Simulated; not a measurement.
# GaP (P6_3mc): how G0W0 depends on its starting point, part 2 of 2

One-shot GW is not self-consistent; how far does the start matter for GaP (P6_3mc)?

G0W0 on several functionals, plane waves, PAW. Known limits of the many-body steps: not at the basis limit; no spin-orbit coupling.

So far. Step 2 (G0W0 on r2SCAN): The gap on the mesh goes from 1.74 eV to 2.27 eV, a correction of +0.53 eV, though a band edge has moved to another state.

In doubt: masses and optical values from hybrid runs of this build are listed as unsure (steps 3, 4), which bears on the screening that GW takes from such a start.

## 3. G0W0 on HSE06

One-shot GW remembers its start. Another functional's orbitals and levels show by how much.

This step: G0W0 on HSE06, plane waves, PAW; PAW set soft_1.

The input, input.yaml:

```yaml
crystal:
  lattice:
    - [3.8417188846, 0.0, 0.0]
    - [-1.9208594423, 3.3270261483, 0.0]
    - [0.0, 0.0, 6.33293273]
  atoms:
    - { symbol: Ga, position: [0.66666667, 0.33333333, 0.50005449] }
    - { symbol: Ga, position: [0.33333333, 0.66666667, 5.449e-05] }
    - { symbol: P, position: [0.66666667, 0.33333333, 0.87394551] }
    - { symbol: P, position: [0.33333333, 0.66666667, 0.37394551] }
kpoints:
  mp_grid: { grid: [6, 6, 4] }
hamiltonian:
  xc: hse06
  pseudopotentials: { kind: paw, paw: { folder: soft_1 } }
scf:
  occupations: { method: fixed }
gw:
  n_empty_bands: 241
  ecut_chi: 120
  qp_bands: [v2, c2]
  qp_kpoints: band_edges
  screening: { model: contour_deformation }
```

On the command line:

```sh
> dft run input.yaml --threads 3 --pin off --max-ram 92160MiB --backend cuda --events-out ev --progress --plain --runs-dir out --devices 1 --max-vram 13GiB
```

Numbers of over 12 decimals in the logs are rounded to 6 here.

Log:

```text
GPUs: using 1 of 1 available (devices: 1).
[...]
davidson cushion auto → on  (no smearing: the cushion is to keep the highest requested band from converging to the state above it; pin scf.eigensolver.cushion to override)
[...]
GPU FFT provider: cuFFT
GPU libraries: cuBLAS 13.8.2, cuFFT 12.4.0, cuSOLVER 12.3.4
Crystal: 4 atoms, lattice volume = 80.944 Å³
Basis set: ecut = 420 eV, 1581 PW (Γ)
Bands: 22, of which v1, the nominal top of the filled ones, is band 18 counted from 1 (17 counted from 0)
Symmetry: 12 space group operations
[...]
k-points: 21 of 144 (time reversal used)
[...]
GPU buffer pool allocated for 32805 grid points (all kernels)
[...]
SCF iter   1: F=—  HF=-9079.264971 eV  |F-HF|=—  |Δ(HF+E_count)|=         —  Δρ=4.49e-2  dr2=1.36e0  ethr=1.00e-1  ⟨swp⟩=4.8  Hψ=1479  notcnv=0
[...]
SCF iter   5: F=-9079.053865 eV  HF=-9079.053855 eV  |F-HF|=9.82e-6  |Δ(HF+E_count)|=   6.22e-4  Δρ=4.76e-4  dr2=8.72e-5  ethr=5.54e-6  ⟨swp⟩=3.2  Hψ=1248  notcnv=0  defer=2
SCF 1 stopped early in 5 iterations: F = -9079.053865 eV  dr2 = 8.72e-5
[...]
GPU FFT provider: cuFFT
GPU libraries: cuBLAS 13.8.2, cuFFT 12.4.0, cuSOLVER 12.3.4
[...]
GPU buffer pool allocated for 32805 grid points (all kernels)
[...]
Free energy (F): -9081.183115 eV
Frozen-core exchange: fock
[...]
Internal energy: -9081.183115 eV  (E = F + TS)
E sigma→0 (E₀):  -9081.183115 eV
Fermi energy:    6.753781 eV
[...]
--- Band table (eV; the first three rows and the last of 21) ---
  k-point 0: bands = [... 14 lower, 5.3929, 6.5587, 6.7538, 6.7538, 8.9271, 9.5563]
  k-point 1: bands = [... 14 lower, 5.5547, 5.5547, 6.5037, 6.5037, 9.1436, 10.4162]
  k-point 2: bands = [... 14 lower, 5.9874, 5.9874, 5.9874, 5.9874, 9.7632, 9.7632]
  k-point 20: bands = [... 14 lower, 2.4396, 2.4396, 4.8561, 4.8561, 10.0400, 10.0400]
  guard bands above this table: 2 of the run's 22 bands. The solve was not asked for them (output.publish_guard_bands: true or output.eigenvalues: true publishes all)
[...]
0    17      6.7538   -17.0550     1.1377   -15.6810  0.7909     6.5171     6.5175  root
     0    18      6.7538   -17.0550     1.1377   -15.6810  0.7909     6.5171     6.5175  root
     0    19      8.9271    -9.0098    -3.7758   -12.8458  0.8071     8.9874     8.9874  root
     0    20      9.5563   -10.3360    -4.0184   -14.4364  0.8018     9.6384     9.6383  root
     1    17      6.5037   -16.9218     1.2022   -15.4817  0.7902     6.2653     6.2657  root
     1    18      6.5037   -16.9218     1.2022   -15.4817  0.7902     6.2653     6.2657  root
     1    19      9.1436    -8.9165    -3.8242   -12.8003  0.8064     9.2032     9.2032  root
     1    20     10.4162    -9.6584    -4.1411   -13.8766  0.7975    10.4933    10.4932  root
[...]
20    17      4.8561   -16.3235     1.6198   -14.4774  0.7814     4.6292     4.6298  root
    20    18      4.8561   -16.3235     1.6198   -14.4774  0.7814     4.6292     4.6298  root
    20    19     10.0400    -8.0624    -3.9374   -12.0244  0.8047    10.0646    10.0646  root
    20    20     10.0400    -8.0624    -3.9374   -12.0244  0.8047    10.0646    10.0646  root
```

It took 60 s on 1 × NVIDIA H100 80GB HBM3 (shared by 6 runs) with 3 threads of AMD EPYC 7R13 (Zen 3), shared host; peak memory 1.8 GiB.

Numbers from this step:

```yaml
bands_summed: 259
rpa_eps_infinity_on_this_mesh_eigenvalues: 7.584, 8.029, 8.029
plane_waves_in_the_screening_matrix: 245
q_points_in_the_mesh: 144
g0w0_gap_on_the_mesh: 2.415 eV
k_of_the_valence_top: 0, 0, 0
k_of_the_conduction_bottom: 0, -0.5, 0
starting_gap_on_the_mesh: 2.173 eV
z_at_the_valence_top: 0.7909
z_at_the_conduction_bottom: 0.8113
least_direct_g0w0_gap_on_the_computed_points: 2.470 eV
```

Against the run with 6×6×4 mesh, 241 empty bands, screening to 120 eV, PAW set soft_1 files on r2SCAN, the gap moves by +0.15 eV, while the start moved by +0.44 eV.

## 4. G0W0 on PBE0

This step: G0W0 on PBE0, plane waves, PAW; PAW set soft_1.

Edit input.yaml of step 3 so:

```diff
@@ -13,3 +13,3 @@
 hamiltonian:
-  xc: hse06
+  xc: pbe0
   pseudopotentials: { kind: paw, paw: { folder: soft_1 } }
```

Log:

```text
GPUs: using 1 of 1 available (devices: 1).
[...]
GPU FFT provider: cuFFT
GPU libraries: cuBLAS 13.8.2, cuFFT 12.4.0, cuSOLVER 12.3.4
Crystal: 4 atoms, lattice volume = 80.944 Å³
Basis set: ecut = 420 eV, 1581 PW (Γ)
Bands: 22, of which v1, the nominal top of the filled ones, is band 18 counted from 1 (17 counted from 0)
Symmetry: 12 space group operations
[...]
k-points: 21 of 144 (time reversal used)
[...]
1    19      9.4618    -8.9088    -3.7476   -12.4880  0.8178     9.2936     9.2934  root
     1    20     10.7389    -9.6535    -4.0563   -13.5669  0.8096    10.5961    10.5959  root
[...]
20    17      4.4924   -16.3397     1.5344   -14.8449  0.7952     4.5320     4.5320  root
    20    18      4.4924   -16.3397     1.5344   -14.8449  0.7952     4.5320     4.5320  root
    20    19     10.3767    -8.0529    -3.8486   -11.6874  0.8164    10.1628    10.1624  root
    20    20     10.3767    -8.0529    -3.8486   -11.6874  0.8164    10.1628    10.1624  root
[key lines of the parts left out:]
Free energy (F): -9081.618006 eV
Fermi energy:    6.412009 eV
```

Elapsed: 63 s, on 1 × NVIDIA H100 80GB HBM3 (shared by 6 runs) with 3 threads; peak memory 1.8 GiB; 53 s of CPU time.

Numbers from this step:

* bands summed: 259
* RPA ε∞ on this mesh (eigenvalues): 6.757, 7.053, 7.053
* plane waves in the screening matrix: 245
* G0W0 gap on the mesh: 2.574 eV
* k of the valence top: 0, 0, 0
* k of the conduction bottom: 0, -0.5, 0
* starting gap on the mesh: 2.832 eV
* least direct G0W0 gap on the computed points: 2.631 eV

Against the run with 6×6×4 mesh, 241 empty bands, screening to 120 eV, PAW set soft_1 files on HSE06, the gap moves by +0.16 eV, while the start moved by +0.66 eV.

## 5. Side by side

All on the 6×6×4 mesh with 241 empty bands and screening to 120 eV. Times are wall times on 1 × NVIDIA H100 80GB HBM3 (shared by 6 runs) with 3 threads of AMD EPYC 7R13 (Zen 3), shared host, good to a factor of about two.

| start | starting gap (eV) | shift (eV) | G0W0 gap (eV) | RPA ε∞ (harmonic mean) | Z (valence, conduction) | time |
| --- | --- | --- | --- | --- | --- | --- |
| r2SCAN | 1.74 | +0.53 | 2.27 | 9.12 | 0.78, 0.80 | 34 s |
| HSE06 | 2.17 | +0.24 | 2.41 | 7.88 | 0.79, 0.81 | 60 s |
| PBE0 | 2.83 | −0.26 | 2.57 | 6.95 | 0.80, 0.82 | 63 s |

The parts of the quasiparticle energy at the two band edges (eV; QP = start + Σx + Σc − Vxc):

| run | edge | start | Σx | Σc | Vxc | Z | QP |
| --- | --- | --- | --- | --- | --- | --- | --- |
| r2SCAN | valence top | 6.99 | -17.20 | 1.20 | -15.61 | 0.78 | 6.61 |
| r2SCAN | conduction bottom | 8.78 | -7.60 | -3.72 | -11.42 | 0.80 | 8.88 |
| HSE06 | valence top | 6.75 | -17.05 | 1.14 | -15.68 | 0.79 | 6.52 |
| HSE06 | conduction bottom | 8.97 | -7.32 | -3.67 | -10.96 | 0.81 | 8.93 |
| PBE0 | valence top | 6.41 | -17.08 | 1.08 | -16.03 | 0.80 | 6.44 |
| PBE0 | conduction bottom | 9.30 | -7.31 | -3.59 | -10.62 | 0.82 | 9.02 |

For a hybrid start, Vxc holds its share of exact exchange. Where G0W0 reorders the edges (r2SCAN, HSE06 and PBE0), the two states listed lie further apart at the start than the starting gap.

## 6. Results

* G0W0@r2SCAN: 2.27 eV (start 1.74 eV)
* G0W0@HSE06: 2.41 eV (start 2.17 eV)
* G0W0@PBE0: 2.57 eV (start 2.83 eV)
* known limits: not at the basis limit; no spin-orbit coupling

**Reading.** The starting gaps span 1.09 eV and the G0W0 gaps 0.30 eV. Between r2SCAN and PBE0, 0.30 eV of the 1.09 eV survives, 28 %. PBE0 screens less than r2SCAN (ε∞ 6.95 against 9.12). Of the 0.30 eV by which its G0W0 gap is higher, the correlation part gives +0.25 eV, and exchange with the one-particle terms, which follow the orbitals, +0.06 eV. On PBE0 the correction is negative: that start lies above its own G0W0 value. The smallest correction, +0.24 eV, is on HSE06, the start nearest to reproducing itself, though another is as near within the errors. Bands and cutoff are finite, so the gap is not at the basis limit. The miss can reach some tenths of an eV and take either sign; the mesh is an error of its own. The program warns that the mesh is coarse for exact exchange, which bears on the hybrid start's gap. The many-body steps are scalar-relativistic: spin-orbit coupling is not in them.

[Paths, hosts, dates, memory and timing lines, banners, echoed tables and standing remarks are left out of the program output.]

[Logs are printed without paths, hosts, clocks, repeated set-up lines and the standing remarks that a program may print on its own settings, such as how far it seeks lower states.]

[Runs of the session that timed out or met a known fault of the program may be left out.]

[Cells called generated may have been cut or substituted from an entry of the Crystallography Open Database or the Materials Project.]

[Hosts, paths, dates, database ids (printed as entryN), source tags and the programs' standing remarks are cut or masked in the printed files.]
